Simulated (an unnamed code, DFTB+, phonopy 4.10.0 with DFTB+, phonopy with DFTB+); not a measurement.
# YZn (Fm-3m): a ladder for phonons, part 4 of 4

Wanted: phonons of YZn (Fm-3m) from tight binding beside DFT.

unnamed code; DFT LDA, scalar-relativistic, plane waves, PAW (first level; the others are named where they enter).

So far, highest frequency (cm⁻¹): step 8 (from forces to phonons, DFTB+ GFN1-xTB) 192; step 12 (cell volume +64.1 %) 373.

### Step 16. Force constants by phonopy, DFTB+ GFN2-xTB (own cell)

Level of this step: GFN2-xTB tight binding, periodic (phonopy 4.10.0 with DFTB+).

phonons.py

```python
import numpy as np
import phonopy

ph = phonopy.load('phonopy_disp.yaml', produce_fc=False, is_nac=False)
f = np.load('forces.npy')
ph.forces = f - f.mean(axis=1, keepdims=True)
ph.produce_force_constants()
ph.symmetrize_force_constants()
ph.run_mesh([3, 3, 3], is_gamma_center=True)
m = ph.get_mesh_dict()
for q, w, x in zip(m['qpoints'], m['weights'], m['frequencies']):
    print('q', np.round(q, 4), 'weight', w, 'THz', np.round(x, 3))
ph.run_mesh([15, 15, 15], is_gamma_center=True)
ph.run_thermal_properties(temperatures=[100, 300], cutoff_frequency=0.05)
for t, F, S, C in zip(*ph.thermal_properties.thermal_properties):
    print(f'T {t:.0f} K  F {F:.3f} kJ/mol  S {S:.3f} J/K/mol  Cv {C:.3f} J/K/mol')
```

The run is started by

```sh
> python phonons.py
```

The program printed:

```text
<dir> DeprecationWarning: get_mesh_dict() is deprecated. Use the mesh property to access the Mesh result object; its qpoints, weights, frequencies, eigenvectors, and group_velocities attributes replace the dict keys.
  m = ph.get_mesh_dict()
q [0. 0. 0.] weight 1 THz [-0.    -0.     0.     2.556  2.556  2.556]
q [0.3333 0.     0.    ] weight 8 THz [1.779 1.932 1.932 2.656 2.656 3.067]
q [0.3333 0.3333 0.    ] weight 6 THz [0.474 0.474 2.159 2.738 2.738 2.861]
q [-0.3333  0.3333  0.    ] weight 12 THz [1.342 1.681 2.046 2.705 2.841 2.941]
T 100 K  F 0.119 kJ/mol  S 53.451 J/K/mol  Cv 45.008 J/K/mol
T 300 K  F -16.690 kJ/mol  S 105.897 J/K/mol  Cv 49.144 J/K/mol
```

Worked out from the results:

```
share of modes beyond 3i cm⁻¹ on the dense interpolated mesh       : 0.003
lowest frequency on the path                                       : -16.82 cm⁻¹
highest optical zone-centre mode (no LO-TO term)                   : 85.25 cm⁻¹
lowest optical zone-centre mode                                    : 85.25 cm⁻¹
lowest mode on the q mesh (acoustic ones at the zone centre apart) : 15.82 cm⁻¹
```

No LO-TO term; unit eigenvectors of the mass-weighted matrix. The modes at Γ (shares of kinetic energy by element, %):

| mode | frequency (cm⁻¹) | symmetry | Y % | Zn % |
| --- | --- | --- | --- | --- |
| 1 | 0.0 | T1u | 58 | 42 |
| 2 | 0.0 | T1u | 58 | 42 |
| 3 | 0.0 | T1u | 58 | 42 |
| 4 | 85.3 | T1u | 42 | 58 |
| 5 | 85.3 | T1u | 42 | 58 |
| 6 | 85.3 | T1u | 42 | 58 |

Frequencies (cm⁻¹) at each irreducible wavevector; negative means imaginary. Frequencies by wavevector:

| q (fractions) | star | mode 1 | mode 2 | mode 3 | mode 4 | mode 5 | mode 6 |
| --- | --- | --- | --- | --- | --- | --- | --- |
| 0 0 0 | 1 | 0 | 0 | 0 | 85.25 | 85.25 | 85.25 |
| 0.3333 0 0 | 8 | 59.34 | 64.44 | 64.44 | 88.61 | 88.61 | 102.3 |
| 0.3333 0.3333 0 | 6 | 15.82 | 15.82 | 72.02 | 91.33 | 91.33 | 95.44 |
| -0.3333 0.3333 0 | 12 | 44.76 | 56.07 | 68.24 | 90.23 | 94.75 | 98.1 |

The thermal lines of the log leave the imaginary modes out and are not taken as results.

The top of the spectrum, reached at another wavevector, goes from 178 cm⁻¹ in the first level to 106 cm⁻¹, in a cell 56.9 % larger, which alone would push it that way. The imaginary modes of the first level are gone. Between the solved points the interpolation dips to 17i cm⁻¹, which a larger supercell would have to confirm.

### Step 17. Side by side: unnamed-code LDA and DFTB+ GFN2-xTB (own cell)

Modes are paired by rank here, not by symmetry.

Numbers from this step:

- root-mean-square difference: 61.37 cm⁻¹
- largest difference: 122.8 cm⁻¹
- root-mean-square difference on the path: 67.4 cm⁻¹
- largest difference on the path: 123.7 cm⁻¹

The 12 of 21 modes that differ most. Frequencies side by side:

| q (reciprocal lattice) | mode | unnamed-code LDA (cm⁻¹) | DFTB+ GFN2-xTB (own cell) (cm⁻¹) |
| --- | --- | --- | --- |
| 0 0 0 | 4 | 158.2 | 85.25 |
| 0 0 0 | 5 | 158.2 | 85.25 |
| 0 0 0 | 6 | 158.2 | 85.25 |
| 0 0.3333 0.3333 | 1 | -56.68 | 15.82 |
| 0 0.3333 0.3333 | 2 | -56.68 | 15.82 |
| 0 0.3333 0.3333 | 4 | 160.3 | 91.33 |
| 0 0.3333 0.3333 | 5 | 166.5 | 91.33 |
| 0 0.3333 0.3333 | 6 | 166.5 | 95.44 |
| 0 0.3333 -0.3333 | 1 | -78.01 | 44.76 |
| 0 0.3333 -0.3333 | 4 | 148.5 | 90.23 |
| 0 0.3333 -0.3333 | 5 | 155.1 | 94.75 |
| 0 0.3333 -0.3333 | 6 | 173.6 | 98.1 |

Lines: unnamed-code LDA. Phonon branches along the path, in cm⁻¹:

| point | branch 1 | branch 2 | branch 3 | branch 4 | branch 5 | branch 6 |
| --- | --- | --- | --- | --- | --- | --- |
| Γ | 0 | 0 | 0 | 158 | 158 | 158 |
| halfway | -41 | -41 | 110 | 138 | 163 | 163 |
| X | -72 | -71 | -71 | 170 | 170 | 178 |
| halfway | -75 | -62 | -60 | 167 | 168 | 177 |
| U | -78 | -18 | 25 | 157 | 162 | 176 |
| K | -78 | -18 | 25 | 157 | 162 | 176 |
| halfway | -49 | 102 | 102 | 133 | 139 | 164 |
| Γ | 0 | 0 | 0 | 158 | 158 | 158 |
| halfway | 69 | 69 | 74 | 148 | 148 | 153 |
| L | 108 | 108 | 116 | 125 | 125 | 131 |
| halfway | 6 | 9 | 106 | 129 | 161 | 162 |
| W | -80 | -80 | 101 | 132 | 174 | 174 |
| halfway | -77 | -75 | 25 | 158 | 171 | 177 |
| X | -72 | -71 | -71 | 170 | 170 | 178 |

The same for DFTB+ GFN2-xTB (own cell):

| point | branch 1 | branch 2 | branch 3 | branch 4 | branch 5 | branch 6 |
| --- | --- | --- | --- | --- | --- | --- |
| Γ | 0 | 0 | 0 | 85 | 85 | 85 |
| X | -17 | -17 | 49 | 94 | 94 | 98 |
| U | 43 | 47 | 54 | 92 | 96 | 97 |
| K | 43 | 47 | 54 | 92 | 96 | 97 |
| Γ | 0 | 0 | 0 | 85 | 85 | 85 |
| L | 69 | 81 | 81 | 84 | 84 | 106 |
| W | 39 | 39 | 72 | 89 | 96 | 96 |
| X | -17 | -17 | 49 | 94 | 94 | 98 |

The first set of phonon branches as a text plot (rows in cm⁻¹):

```
    172 |         *************                        **********
    162 |*********     *****   ***********           **       *
    151 |  **   *         ***    ****    ******              *
    140 |    * *            *** **           ****  **       *
    129 |     *               ***               ************
    119 |     *                                  *
    108 |      *              ***               *********
     97 |    *               ** *             ***  *     ***
     86 |       *           **   *           **     *
     76 |   *                     *         **      *       *
     65 |        *          *              **
     54 |  *              **       *      **                 *
     43 |                 **        *    *           *
     33 |                               **
     22 | *       *                  ** *
     11 |                                             *
      0 |**                            *              *
    -10 |  *             *          ***
    -21 |   **                     *
    -32 |     *          *        *                           *
    -43 |      *                 *
    -53 |       ** *    *      **                      *
    -64 |         *** **      *                         *      *
    -75 |           **********                           ********
         Γ           X   K             Γ         L        W     X
```

Differences on the mesh leave out the acoustic modes at Γ and count each listed wavevector once.

The largest difference on the solved modes is 122.8 cm⁻¹, 69 % of the first level's highest frequency, between 78i and 45 cm⁻¹ as paired by rank.

### Step 18. The ladder

Results are set side by side.

No LO-TO term in any row. Ladder, by row:

| level | volume (Å³/atom) | highest (cm⁻¹) | mean of the real modes (cm⁻¹) | deepest imaginary point, path included (cm⁻¹; 0: none) | zero-point energy (eV/cell) | CPU time (s) |
| --- | --- | --- | --- | --- | --- | --- |
| unnamed-code LDA | 23.87 | 177.7 | 124.9 | -80.2 | – | 397.1 |
| DFTB+ GFN1-xTB | 23.87 | 192.4 | 124.7 | -83.7 | – | – |
| DFTB+ GFN1-xTB (own cell) | 39.18 | 373.2 | 222.3 | 0 | 0.08268 | – |
| DFTB+ GFN2-xTB (own cell) | 37.44 | 106.1 | 73.1 | -16.8 | – | – |

The highest mode spans 106.1 to 373.2 cm⁻¹ over the rows.

### Step 19. Results

```yaml
space_group_after_relaxation: Fm-3m
volume_per_atom: 23.9 Å³
highest_optical_zone_centre_mode_no_lo_to_term_first_level: 158.2 cm⁻¹
lowest_mode_on_the_q_mesh_acoustic_ones_at_the_zone_centre_apart_first_level: -78.0 cm⁻¹
highest_frequency_dft_lda: 177.7 cm⁻¹
highest_frequency_dftb_gfn1_xtb: 192.4 cm⁻¹
highest_frequency_dftb_gfn1_xtb_own_cell: 373.2 cm⁻¹
highest_frequency_dftb_gfn2_xtb_own_cell: 106.1 cm⁻¹
```

In words: In the first level's cell, DFTB+ GFN1-xTB misses unnamed-code LDA by 5.9 % of its highest frequency (root mean square). Each in its own relaxed cell, DFTB+ GFN2-xTB misses unnamed-code LDA by 35 %, and DFTB+ GFN1-xTB, the farthest, misses it by 82 % of its highest frequency (root mean square). With unnamed-code LDA, YZn is unstable, with a mode at 78i cm⁻¹, and its spectrum reaches 178 cm⁻¹. Imaginary modes count as negative numbers here; near zero a small change of the force constants moves a frequency far, so these shares overstate differences in soft modes and another measure could rank the levels otherwise. Where modes are paired by rank, a crossing of modes can hide larger changes than these shares show. On stability, DFTB+ GFN1-xTB (own cell) disagrees with the reference. Fitted and semiempirical models are trusted only near the systems that they were fitted to. These are harmonic frequencies at zero temperature: anharmonic shifts and linewidths and thermal expansion are left out. In a metal the frequencies hang on the k mesh and the smearing, most of all near Kohn anomalies. The structure comes from a database and need not be the phase that is stable at ambient conditions.

Measured cost of this study's runs, whether or not they are used above (YZn), all on 2 threads of Intel Xeon Platinum 8488C (Sapphire Rapids), shared host:

| program | run | level | atoms | k-mesh | cutoff | q-mesh | supercell | runs | wall time |
| --- | --- | --- | --- | --- | --- | --- | --- | --- | --- |
| unnamed code | SCF | LDA | 2 | 6×6×6 | 420 eV | – | – | 1 | 0.56 s |
| unnamed code | cell relaxation | LDA | 2 | 10×10×10 | 420 eV | – | – | 1 | 5 s |
| unnamed code | cell relaxation | LDA | 2 | 12×12×12 | 420 eV | – | – | 2 | 2.8 s each |
| unnamed code | DFPT phonons | LDA | 2 | 12×12×12 | 420 eV | 3×3×3 | – | 1 | 3.4 min |

[Host names and launcher messages were left out of these logs when they were recorded.]

[Logs are printed without paths, hosts, clocks, repeated set-up lines and the standing remarks that a program may print on its own settings, such as how far it seeks lower states.]

[Hosts, paths, dates, database ids (printed as entryN), source tags and the programs' standing remarks are cut or masked in the printed files.]
